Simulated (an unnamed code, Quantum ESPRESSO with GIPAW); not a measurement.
# Working through the 19F shielding tensor of BaZrF6

A GIPAW calculation (PBEsol, plane-wave PAW, Quantum ESPRESSO with GIPAW in a patched development version; no macroscopic shape term) gives this shielding tensor, in ppm and Cartesian axes, for one F site of BaZrF6 (atom 13; bound to Zr2Ba; site symmetry m):

```
    136.87        0.00        0.00
      0.00      136.46       -8.44
      0.00       -8.01      134.39
```

The cell is the Cmme form of a database entry, atoms relaxed, static and at 0 K, with no spin-orbit coupling beside its heavy atoms.

Shifts follow from reference lines fitted to measured solids with this functional and these files. 19F: δ = (90.6 − σ) / 1.258, zero at CFCl3, fitted to 14 measured values, from BaF2, BaLiF3, CdF2, InF3, K3YF6, KF, LiF, MgF2 and NaF and others, with a scatter of 7.1 ppm r.m.s. (CaF2, LaF3 and ScF3 fall off this line, as semilocal functionals put their cations' empty d or f shells too low, and are left out), on σ without the shape term. Kinds of site that fitted badly were split off after the misses were seen, so the scatter is that of the points kept.

**Task.** Find the isotropic shielding, the principal values, span and skew, and the reduced anisotropy and asymmetry, and turn them into shifts.

1. The isotropic value is a third of the trace: (136.87 + 136.46 + 134.39) / 3 = 135.9 ppm.

2. Line positions depend to first order on the symmetric part alone, (σ + σᵀ)/2. The antisymmetric part, at most 0.2 ppm here, drops out. Less the isotropic value, the symmetric part is

```
      0.96        0.00        0.00
      0.00        0.55       -8.22
      0.00       -8.22       -1.52
```

3. For this traceless matrix D, let p = tr(D²)/6 = 23.14 and q = det(D)/2 = -32.99. With φ = arccos(q / p^(3/2)) / 3 = 35.75°, the eigenvalues are 2√p cos(φ + 120°·m): 7.8, 1.0 and -8.8. So σ11 = 127.1, σ22 = 136.9 and σ33 = 143.7 ppm.

4. Span Ω = σ33 − σ11 = 16.6 ppm. Skew κ = 3(σ_iso − σ22)/Ω = -0.17.

5. In the Haeberlen order, zz is the value farthest from σ_iso (127.1), yy the nearest (136.9). The reduced anisotropy is σ_zz − σ_iso = -8.8 ppm and η = (σ_yy − σ_xx)/(σ_zz − σ_iso) = 0.78.

6. On the shift scale δ = (90.6 − σ) / 1.258: δ_iso = -36.1 ppm, δ11 = -29.1, δ22 = -36.8, δ33 = -42.3 ppm. From the shielding alone, a static powder pattern of a rigid site has its edges at δ11 and δ33 and its peak at δ22; dipolar couplings among these abundant spins would blur it. The line's scatter, 7.1 ppm, is the least error to expect on δ_iso. The slope was fitted to isotropic values, so its use on principal values is an assumption.

Wall times in the study that this comes from, which may hold more runs than are used here (PBEsol, BaZrF6, 16 atoms, k-mesh 2×2×3, cutoff 55 Ry), all on 4 MPI ranks of AMD EPYC 9R45 (Zen 5), shared host:

| program | run | wall time |
| --- | --- | --- |
| Quantum ESPRESSO | SCF | 42 s |
| Quantum ESPRESSO's gipaw.x | NMR shieldings | 4.6 min |

Each time is that of one step. Some steps read the files of earlier runs, which need not all be listed here.

[Banner, clock, file and message-heading lines were taken out of the pw.x and gipaw.x logs.]

[Logs are printed without paths, hosts, clocks, repeated set-up lines and the standing remarks that a program may print on its own settings, such as how far it seeks lower states.]

[Hosts, paths, dates, database ids (printed as entryN), source tags and the programs' standing remarks are cut or masked in the printed files.]

[This study's Quantum ESPRESSO runs used a patched development version (8.0dev).]
